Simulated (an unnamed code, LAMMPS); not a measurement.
# A ladder of settings on glassy 96GeO2-4CaO (mol %) (71 atoms)

Aim: see how far forces, energy, pressure and gap of glassy 96GeO2-4CaO (mol %) (71 atoms) move when the settings change, and what each change costs. A setting counts as converged where the r.m.s. difference of forces stays under 1 % of the r.m.s. force.

Main program and level: unnamed code; Kohn-Sham DFT, PBE, PAW (set soft_2), plane waves.

Most raw output is cut from this account.

## 1. Set-up

The cell holds 71 atoms: 23 Ge, 1 Ca and 47 O. Its edges and angles: a = 10.460 Å, b = 10.460 Å, c = 10.460 Å, α = 90.0°, β = 90.0°, γ = 90.0°. 71 atoms (23 Ge, 1 Ca, 47 O) placed at random at 3.67 g/cm³, melted at 4000 K for 10 ps at fixed volume with the Morse and Coulomb pair potential with partial charges (Pedone, Malavasi, Menziani, Cormack and Segre, J. Phys. Chem. B 110, 11780 (2006)). Quenched from 2500 K to 300 K at 500 K/ps and fixed volume, held 10 ps at zero pressure.

What the set-up can't give: The quench rate of 500 K/ps is orders of magnitude faster than experiment, which tends to freeze in extra defects. The starting topology of bonds comes from the classical model, and needn't be the one that DFT or experiment would give. Only the Γ point is sampled in the main run, in a cell whose shortest periodic width is 10 Å.

## 2. Making the structure

A classical potential makes the cell, at a small fraction of what the same run would cost in DFT.

This step: classical MD, Morse and Coulomb pair potential with partial charges (Pedone, Malavasi, Menziani, Cormack and Segre, J. Phys. Chem. B 110, 11780 (2006)) (LAMMPS 22 Jul 2025 - Update 4).

Contents of in.lmp:

```
# melt-quench of Ge23Ca1O47
units metal
atom_style charge
boundary p p p
region box block 0 10.3670 0 10.3670 0 10.3670
create_box 3 box
mass 1 72.6300   # Ge
mass 2 40.0780   # Ca
mass 3 15.9990   # O
create_atoms 1 random 23 10907 NULL overlap 1.5 maxtry 2000
create_atoms 2 random 1 10914 NULL overlap 1.5 maxtry 2000
create_atoms 3 random 47 10921 NULL overlap 1.5 maxtry 2000
pair_style hybrid/overlay pedone 5.5 coul/long 8.0
pair_coeff * * coul/long
pair_coeff 1 3 pedone 0.158118 2.294230 2.261313 5   # Ge-O
pair_coeff 2 3 pedone 0.030211 2.241334 2.923245 5   # Ca-O
pair_coeff 3 3 pedone 0.042395 1.379316 3.618701 22   # O-O
set type 1 charge 2.4
set type 2 charge 1.2
set type 3 charge -1.2
kspace_style pppm 1.0e-4
neigh_modify delay 0 every 1 check yes
thermo_style custom step time temp pe press density
thermo_modify norm yes
timestep 0.002
thermo 100
min_style cg
minimize 1e-4 1e-4 200 2000
reset_timestep 0
velocity all create 4000 10908 mom yes dist gaussian
fix lim all nve/limit 0.05
fix lan all langevin 4000 4000 0.2 10909 zero yes
thermo 500
run 1000 post no
# [... 19 lines left out ...]
fix md all nvt temp 2500 300 0.2
run 2200 post no
unfix md
thermo 1666
fix md all npt temp 300 300 0.2 iso 0 0 2
run 5000 post no
unfix md
write_dump all custom glass.dump id type xs ys zs modify sort id
```

The run is started by

```
$ lmp -in in.lmp -log none -nocite
```

## 3. Plane-wave single point

This run is the reference for what follows, at a cutoff of 420 eV.

Contents of input.yaml:

```yaml
crystal:
  lattice:
    - [10.4603, 0.0, 0.0]
    - [0.0, 10.4603, 0.0]
    - [0.0, 0.0, 10.4603]
  atoms:
    - { symbol: Ge, position: [0.54311, 0.58149, 0.67027] }
    - { symbol: Ge, position: [0.39802, 0.53666, 0.38632] }
    - { symbol: Ge, position: [0.08729, 0.19998, 0.13171] }
    - { symbol: Ge, position: [0.77224, 0.09098, 0.42404] }
    - { symbol: Ge, position: [0.54998, 0.10895, 0.19487] }
    - { symbol: Ge, position: [0.98589, 0.81297, 0.76214] }
    - { symbol: Ge, position: [0.2109, 0.44604, 0.97711] }
    - { symbol: Ge, position: [0.38192, 0.32164, 0.76728] }
[... 59 atom lines left out ...]
    - { symbol: O, position: [0.78389, 0.6902, 0.20373] }
    - { symbol: O, position: [0.20825, 0.11248, 0.05759] }
    - { symbol: O, position: [0.97023, 0.65444, 0.71274] }
    - { symbol: O, position: [0.87506, 0.96123, 0.41186] }
kpoints:
  mp_grid: { grid: [1, 1, 1] }
hamiltonian:
  xc: pbe
scf:
  occupations: { method: fixed }
output:
  forces: true
  stress: true
  populations: true
  dos:
    method: { smearing: { sigma: 0.15 } }
    de: 0.1
    projected: { site_lists: { Ca: [Ca], Ge: [Ge], O: [O] } }
  eigenvalues: true
  write_density: true
  write_potential: true
  volumetric_format: npy
  elf: true
```

The run is started by

```
$ dft run input.yaml --threads 4 --pin off --max-ram 8192MiB --backend cpu --events-out ev --progress --plain --runs-dir out
```

Wall time 13 s (4 threads of Intel Xeon 6975P-C (Granite Rapids), shared host); peak memory 1.6 GiB; 48 s of CPU time.

The program notes that the exchange-correlation potential is rough where the density is thin.

The run gave:

```
free energy                                      : -127255.4064 eV
free energy per atom                             : -1792.3297 eV/atom
SCF cycles                                       : 9
pressure                                         : 5.492 GPa
r.m.s. force component                           : 1.289 eV/Å
longest force                                    : 4.452 eV/Å
Fermi energy                                     : 3.181 eV
gap (highest filled to lowest empty level) : 1.614 eV
spilling of the projection                       : 0.005392
```

The r.m.s. force component of 1.3 eV/Å and the pressure of 5.5 GPa set the scale for the differences below.

## 4. Charge +1 (smearing 0.025 eV, spin polarised)

One electron is taken out with the atoms held, which probes the frontier levels; spin is allowed. Besides, the occupations change to fermi-dirac smearing of 0.025 eV.

input.yaml, the sections that differ from step 3:

```yaml
total_charge: 1
scf:
  occupations: { method: fermi_dirac, width: 0.025 }
  lower_state_search: "off"
output:
  forces: true
  stress: true
  populations: true
  dos:
    method: { smearing: { sigma: 0.15 } }
    de: 0.1
    projected: { site_lists: { Ca: [Ca], Ge: [Ge], O: [O] } }
  eigenvalues: true
  write_density: true
  write_potential: true
  volumetric_format: npy
magnetization:
  spin_polarized: true
# crystal, kpoints, hamiltonian: as in step 3
```

It took 48 s on 4 threads; peak memory 2.5 GiB.

The program notes that spin was on with no starting moments.

Keys that differ from the reference: magnetization.spin_polarized = true, scf.lower_state_search = "off", scf.occupations.method = "fermi_dirac", scf.occupations.width = 0.025 and total_charge = 1.

Forces differ from the reference by 208 meV/Å r.m.s., 16 % of their size. It took 48 s and 36 cycles; the reference's time can't be set against it, since the two runs asked for unlike analyses. The charged cell sits on a uniform background, and 4 levels, counted over both spins, are partly filled, with a moment of 0.96 μB; smearing, self-interaction or a start without moments can each leave the charge so.

Numbers from this run:

| Quantity | Value |
| --- | --- |
| free energy | -127258.3332 eV |
| free energy per atom | -1792.3709 eV/atom |
| SCF cycles | 36 |
| pressure | 5.753 GPa |
| r.m.s. force component | 1.232 eV/Å |
| longest force | 4.36 eV/Å |
| Fermi energy | 2.721 eV |
| levels partly filled by over 2 per cent | 4 |
| total moment | 0.9597 μB |
| absolute moment | 1.056 μB |
| spilling of the projection | 0.005317 |

Length of the force by element and coordination:

```tsv
element	coordination	atoms	mean length of the force (eV/Å)	spread	least	most
Ca	all	1	0.372	0	0.372	0.372
Ge	all	23	2.29	0.964	0.706	4.36
Ge	4	22	2.32	0.970	0.706	4.36
Ge	5	1	1.48	0	1.48	1.48
O	all	47	1.82	0.748	0.350	3.29
O	2	43	1.79	0.763	0.350	3.29
O	3	4	2.13	0.453	1.60	2.73
```

Löwdin charges by element and coordination (they lack the spilled electrons, 0.046 e an atom on average):

```tsv
element	coordination	atoms	mean charge (e)	spread	least	most
Ca	all	1	1.82	0	1.82	1.82
Ge	all	23	1.66	0.0258	1.61	1.69
Ge	4	22	1.66	0.0244	1.61	1.69
Ge	5	1	1.61	0	1.61	1.61
O	all	47	-0.758	0.0263	-0.849	-0.714
O	2	43	-0.753	0.0206	-0.849	-0.714
O	3	4	-0.814	0.0111	-0.828	-0.799
```

Magnetic moments by element and coordination:

```tsv
element	coordination	atoms	mean moment (μB)	spread	least	most
Ca	all	1	-3.0e-4	0	-3.0e-4	-3.0e-4
Ge	all	23	-2.0e-4	3.0e-4	-8.0e-4	3.0e-4
Ge	4	22	-2.0e-4	3.0e-4	-8.0e-4	3.0e-4
Ge	5	1	-1.0e-4	0	-1.0e-4	-1.0e-4
O	all	47	0.0166	0.0299	-4.0e-4	0.132
O	2	43	0.0179	0.0309	-4.0e-4	0.132
O	3	4	0.0021	0.0023	2.0e-4	0.006
```

States in the cell by windows of 1 eV, zero at the Fermi level; the larger projections on atomic orbitals stand beside the total:

```tsv
from (eV)	to (eV)	total up	total down	O p	Ge p	Ge s	O s
-18	-17	13.2	13.1	0.4	4.1	1.6	18.9
-17	-16	18.6	18.7	0.2	6.0	0.4	28.9
-16	-15	0.9	1.2	0.0	0.3	0.0	1.7
-15	-11	0.0	0.0	0.0	0.0	0.0	0.0
-11	-10	0.2	0.2	0.3	0.0	0.2	0.0
-10	-9	5.3	5.2	6.0	0.4	3.5	0.5
-9	-8	4.6	4.6	5.4	0.6	2.5	0.6
-8	-7	6.3	6.3	7.8	1.2	2.6	0.9
-7	-6	5.5	5.5	7.2	1.5	1.6	0.6
-6	-5	11.7	11.5	17.2	5.3	0.2	0.2
-5	-4	11.8	12.0	17.7	5.4	0.1	0.2
-4	-3	8.6	8.2	13.5	1.8	0.2	0.9
-3	-2	23.7	23.7	41.5	3.2	0.3	1.5
-2	-1	33.1	32.7	62.3	1.7	0.2	0.7
-1	0	30.0	29.6	57.8	0.8	0.1	0.3
0	1	0.3	1.6	1.8	0.0	0.0	0.0
1	2	0.1	0.1	0.0	0.0	0.1	0.1
2	3	0.9	0.9	0.2	0.1	1.0	0.4
3	4	2.3	2.3	0.8	0.8	2.1	0.8
4	5	5.5	5.4	2.1	1.9	4.5	1.8
```

Between -26 and -18 eV lie 264 more states.

The levels nearest the highest filled one (over half full), pooled over k-points and spins:

```tsv
level less the highest filled one (eV)	occupation
-0.140	0.997
-0.0965	0.981
-0.0908	0.977
-0.0427	0.859
-0.0147	0.665
0	0.524
2.12	0
2.13	0
3.64	0
3.65	0
3.73	0
3.74	0
```

Spin density in the ab plane at fractional z = 0.730, with atoms of Ge and Ca and O within 0.2 Å of it.

Ten even steps from '_' (0.00 e/Å³) to '@' (0.22 e/Å³), each cell a mean:
```
______________________________....________________________
________________________________....____________----______
______________________________________________::@@##..____
______________________________________________::::..______
__________________________________________________________
__________________________________________________________
__________________________________________________________
__________________________________________________________
__________________________________________________________
__________________________________________________________
__________________________________________________________
__________________________________________________________
__________________________________________________________
__________________________________________________________
__________________________________________________________
__________________________________________________________
__________________________________________________________
__________________________________________________________
__________________________________________________________
__________________________________________________________
__________________________________________________________
__________________________________________________________
__________________________________________________________
__________________________________________________________
```
Columns run along a (10.5 Å), rows up along b (10.5 Å). Atoms in or near the plane, at fractional coordinates: Ge at (0.42, 0.87), Ge at (0.72, 0.01), Ca at (0.01, 0.39), O at (0.50, 0.43), O at (0.83, 0.88), O at (0.57, 0.94), O at (0.46, 0.71), O at (0.97, 0.65).

Valence density in the ab plane at fractional z = 0.730, with atoms of Ge and Ca and O within 0.2 Å of it. It is the smooth field of the valence electrons, not physical close to the nuclei.

Ten steps, logarithmic in the rise over the least value, from '0' (0 e/Å³) to '9' (34 e/Å³), each cell a mean:
```
00000000000111245533664221000
10000000001453346532122443110
21100000013796334321013565322
53100000003796211100002554336
73100000001333210000001222247
32000000000234420000000000124
31000000000256531000000000133
42000000000245531000000001255
52000000000123322101100001356
21000000000001233211110000133
00000000000001233100000000001
00000000000012222100000000000
32100000000024542100000110012
55310011100125653100000111125
65410111112224442000000000135
54200001125642210000000000024
21000000125641000000000000001
00000000012320000000000000000
00000000001100000000000000000
00000000000000000000000000000
00000000000000000000000000000
00000000000000000000111000000
00000000000000000013664100000
00000000000000122224996200000
```
Columns run along a (10.5 Å), rows up along b (10.5 Å). Atoms in or near the plane, at fractional coordinates: Ge at (0.42, 0.87), Ge at (0.72, 0.01), Ca at (0.01, 0.39), O at (0.50, 0.43), O at (0.83, 0.88), O at (0.57, 0.94), O at (0.46, 0.71), O at (0.97, 0.65).

## 5. Cutoff 300 eV

A lower cutoff means fewer plane waves; the question is what that does to the forces. It goes from 420 to 300 eV.

input.yaml, the sections that differ from step 4:

```yaml
scf:
  occupations: { method: fixed }
output:
  forces: true
  stress: true
  populations: intrinsic
  dos:
    method: { smearing: { sigma: 0.15 } }
    de: 0.1
    projected: { site_lists: { Ca: [Ca], Ge: [Ge], O: [O] } }
  eigenvalues: true
basis:
  ecutwfc: "300 eV"
# crystal, kpoints, hamiltonian: as in step 4
# total_charge: removed
# magnetization: removed
```

Wall time 9.2 s (4 threads); peak memory 1.1 GiB; 32 s of CPU time.

The program notes that the cutoff lies under the one recommended for these potentials.

Forces differ from the reference by 58 meV/Å r.m.s., 4.5 % of their size, over a tolerance of 1 %; the energy by +352 meV/atom, the pressure by +1.1 GPa and the gap by -0.043 eV. The setting is coarser than the default on purpose.

## 6. Support functions medium

With localised support functions most steps grow linearly with size, though the diagonalisation grows faster unless the density matrix is cut; this run measures error and cost at this size. Besides, the program derives a nominal cutoff of 464 eV for this run, against the reference's 420.

This step: Kohn-Sham DFT, PBE, PAW (set soft_2), localised support functions (medium) (unnamed code).

input.yaml, the sections that differ from step 5:

```yaml
scf:
  occupations: { method: fixed }
  eigensolver: { kind: { support_functions: { accuracy: medium } } }
  max_iter: 150
output:
  forces: true
  stress: true
  populations: true
  dos:
    method: { smearing: { sigma: 0.08 } }
    de: 0.1
    projected: { site_lists: { Ca: [Ca], Ge: [Ge], O: [O] } }
  eigenvalues: true
# crystal, kpoints, hamiltonian: as in step 5
# basis: removed
```

It took 2.4 min on 4 threads; peak memory 3 GiB; 9.3 min of CPU time.

The program notes that the band table was not solved further than the SCF left it and it switched symmetry off.

Keys that differ from the reference: support_functions.accuracy = "medium" and scf.max_iter = 150.

Forces differ from the reference by 4.8 meV/Å r.m.s., 0.38 % of their size, within a tolerance of 1 %; the energy by -8.2 meV/atom and the pressure by -0.095 GPa. It took 2.4 min and 16 cycles; the reference's time can't be set against it, since the two runs asked for unlike analyses.

## 7. Accuracy high

The program's preset is set to high. The cutoff stays at 420 eV, so this doesn't test the plane-wave basis.

This step: Kohn-Sham DFT, PBE, PAW (set soft_2), plane waves (unnamed code).

input.yaml, the sections that differ from step 6:

```yaml
scf:
  occupations: { method: fixed }
output:
  forces: true
  stress: true
  populations: true
  dos:
    method: { smearing: { sigma: 0.1 } }
    de: 0.1
    projected: { site_lists: { Ca: [Ca], Ge: [Ge], O: [O] } }
  eigenvalues: true
accuracy: high
# crystal, kpoints, hamiltonian: as in step 6
```

Wall time 15 s (4 threads); peak memory 1.6 GiB.

Forces differ from the reference by 0.015 meV/Å r.m.s., 0.0012 % of their size, well within a tolerance of 1 %.

## 8. Spin polarised

Spin is switched on, but no starting moments are typed.

input.yaml, the sections that differ from step 7:

```yaml
scf:
  occupations: { method: fixed }
  lower_state_search: "off"
output:
  forces: true
  stress: true
  populations: true
  dos:
    method: { smearing: { sigma: 0.08 } }
    de: 0.1
    projected: { site_lists: { Ca: [Ca], Ge: [Ge], O: [O] } }
  eigenvalues: true
magnetization:
  spin_polarized: true
# crystal, kpoints, hamiltonian: as in step 7
# accuracy: removed
```

The job ended after 17 s (4 threads; peak memory 1.8 GiB; 60 s of CPU time).

Keys that differ from the reference: magnetization.spin_polarized = true and scf.lower_state_search = "off".

Forces differ from the reference by 0.017 meV/Å r.m.s., 0.0013 % of their size. The run ended on the unpolarised solution; from a start without moments that doesn't show that none is preferred.

Numbers from this run:

| Quantity | Value |
| --- | --- |
| free energy | -127255.4064 eV |
| free energy per atom | -1792.3297 eV/atom |
| SCF cycles | 13 |
| pressure | 5.492 GPa |
| r.m.s. force component | 1.289 eV/Å |
| longest force | 4.452 eV/Å |
| Fermi energy | 3.181 eV |
| gap (highest filled to lowest empty level) | 1.615 eV |
| spilling of the projection | 0.005392 |

Length of the force by element and coordination:

```tsv
element	coordination	atoms	mean length of the force (eV/Å)	spread	least	most
Ca	all	1	0.699	0	0.699	0.699
Ge	all	23	2.45	1.09	0.750	4.45
Ge	4	22	2.51	1.08	0.750	4.45
Ge	5	1	1.26	0	1.26	1.26
O	all	47	1.84	0.780	0.277	3.29
O	2	43	1.81	0.793	0.277	3.29
O	3	4	2.18	0.522	1.56	2.80
```

Löwdin charges by element and coordination (they lack the spilled electrons, 0.047 e an atom on average):

```tsv
element	coordination	atoms	mean charge (e)	spread	least	most
Ca	all	1	1.81	0	1.81	1.81
Ge	all	23	1.64	0.0264	1.58	1.68
Ge	4	22	1.65	0.0253	1.58	1.68
Ge	5	1	1.60	0	1.60	1.60
O	all	47	-0.773	0.0316	-0.921	-0.735
O	2	43	-0.768	0.0292	-0.921	-0.735
O	3	4	-0.820	0.01	-0.833	-0.807
```

Density of states as counts of states in windows of 1 eV (from the Fermi level), total and the larger projections:

```tsv
from (eV)	to (eV)	total up	total down	O p	Ge p	Ge s	O s
-18	-17	16.8	16.8	0.3	5.6	0.9	25.2
-17	-16	9.5	9.5	0.1	2.9	0.2	14.8
-16	-15	1.0	1.0	0.0	0.3	0.1	1.5
-15	-11	0.0	0.0	0.0	0.0	0.0	0.0
-11	-10	3.0	3.0	3.4	0.2	2.1	0.2
-10	-9	4.9	4.9	5.7	0.5	2.9	0.6
-9	-8	4.8	4.8	5.8	0.8	2.3	0.7
-8	-7	6.3	6.3	7.9	1.4	2.3	0.8
-7	-6	6.1	6.1	8.6	2.3	0.8	0.3
-6	-5	16.0	16.0	23.8	7.3	0.2	0.3
-5	-4	6.2	6.2	9.3	2.4	0.1	0.3
-4	-3	16.4	16.4	27.5	3.0	0.3	1.5
-3	-2	29.0	29.0	53.3	2.4	0.2	1.2
-2	-1	31.8	31.8	61.0	1.2	0.1	0.5
-1	0	16.1	16.1	31.2	0.4	0.0	0.1
0	1	0.4	0.4	0.8	0.0	0.0	0.0
1	2	1.0	1.0	0.2	0.1	1.1	0.5
2	3	0.0	0.0	0.0	0.0	0.0	0.0
3	4	5.1	5.1	1.9	1.8	4.3	1.8
4	5	5.3	5.3	2.0	2.1	3.9	1.6
```

The curve was stored every 0.10 eV, coarse against its broadening of 0.08 eV, so these counts are rough.

With fixed occupations the program's Fermi level is the highest filled level; weight inside the gap is the broadening of levels at its edges.

Between -26 and -18 eV lie 275 more states.

The levels nearest the highest filled one (over half full), pooled over k-points and spins:

```tsv
level less the highest filled one (eV)	occupation
-0.165	1
-0.165	1
-0.0252	1
-0.0252	1
0	1
0	1
1.61	0
1.61	0
3.18	0
3.18	0
3.22	0
3.22	0
```

## 9. K-mesh 2×2×2

A denser mesh tests the sampling of the Brillouin zone.

input.yaml, the sections that differ from step 8:

```yaml
kpoints:
  mp_grid: { grid: [2, 2, 2] }
scf:
  occupations: { method: fixed }
output:
  forces: true
  stress: true
  populations: true
  dos:
    method: { smearing: { sigma: 0.15 } }
    de: 0.1
    projected: { site_lists: { Ca: [Ca], Ge: [Ge], O: [O] } }
  eigenvalues: true
# crystal, hamiltonian: as in step 8
# magnetization: removed
```

Wall time 80 s (4 threads); peak memory 5.4 GiB.

The program notes that it cut back its work space to fit the memory limit.

Forces differ from the reference by 13 meV/Å r.m.s., 1.0 % of their size, over a tolerance of 1 %; the energy by -3.9 meV/atom, the pressure by +0.050 GPa and the gap by +0.011 eV. It took 80 s and 9 cycles; the reference's time can't be set against it, since the two runs asked for unlike analyses. This is the tighter run, so the reference isn't converged in this setting (nor is this run shown to be).

[end of part 1 of 2]

[Logs are printed without paths, hosts, clocks, repeated set-up lines and the standing remarks that a program may print on its own settings, such as how far it seeks lower states.]

[Hosts, paths, dates, database ids (printed as entryN), source tags and the programs' standing remarks are cut or masked in the printed files.]
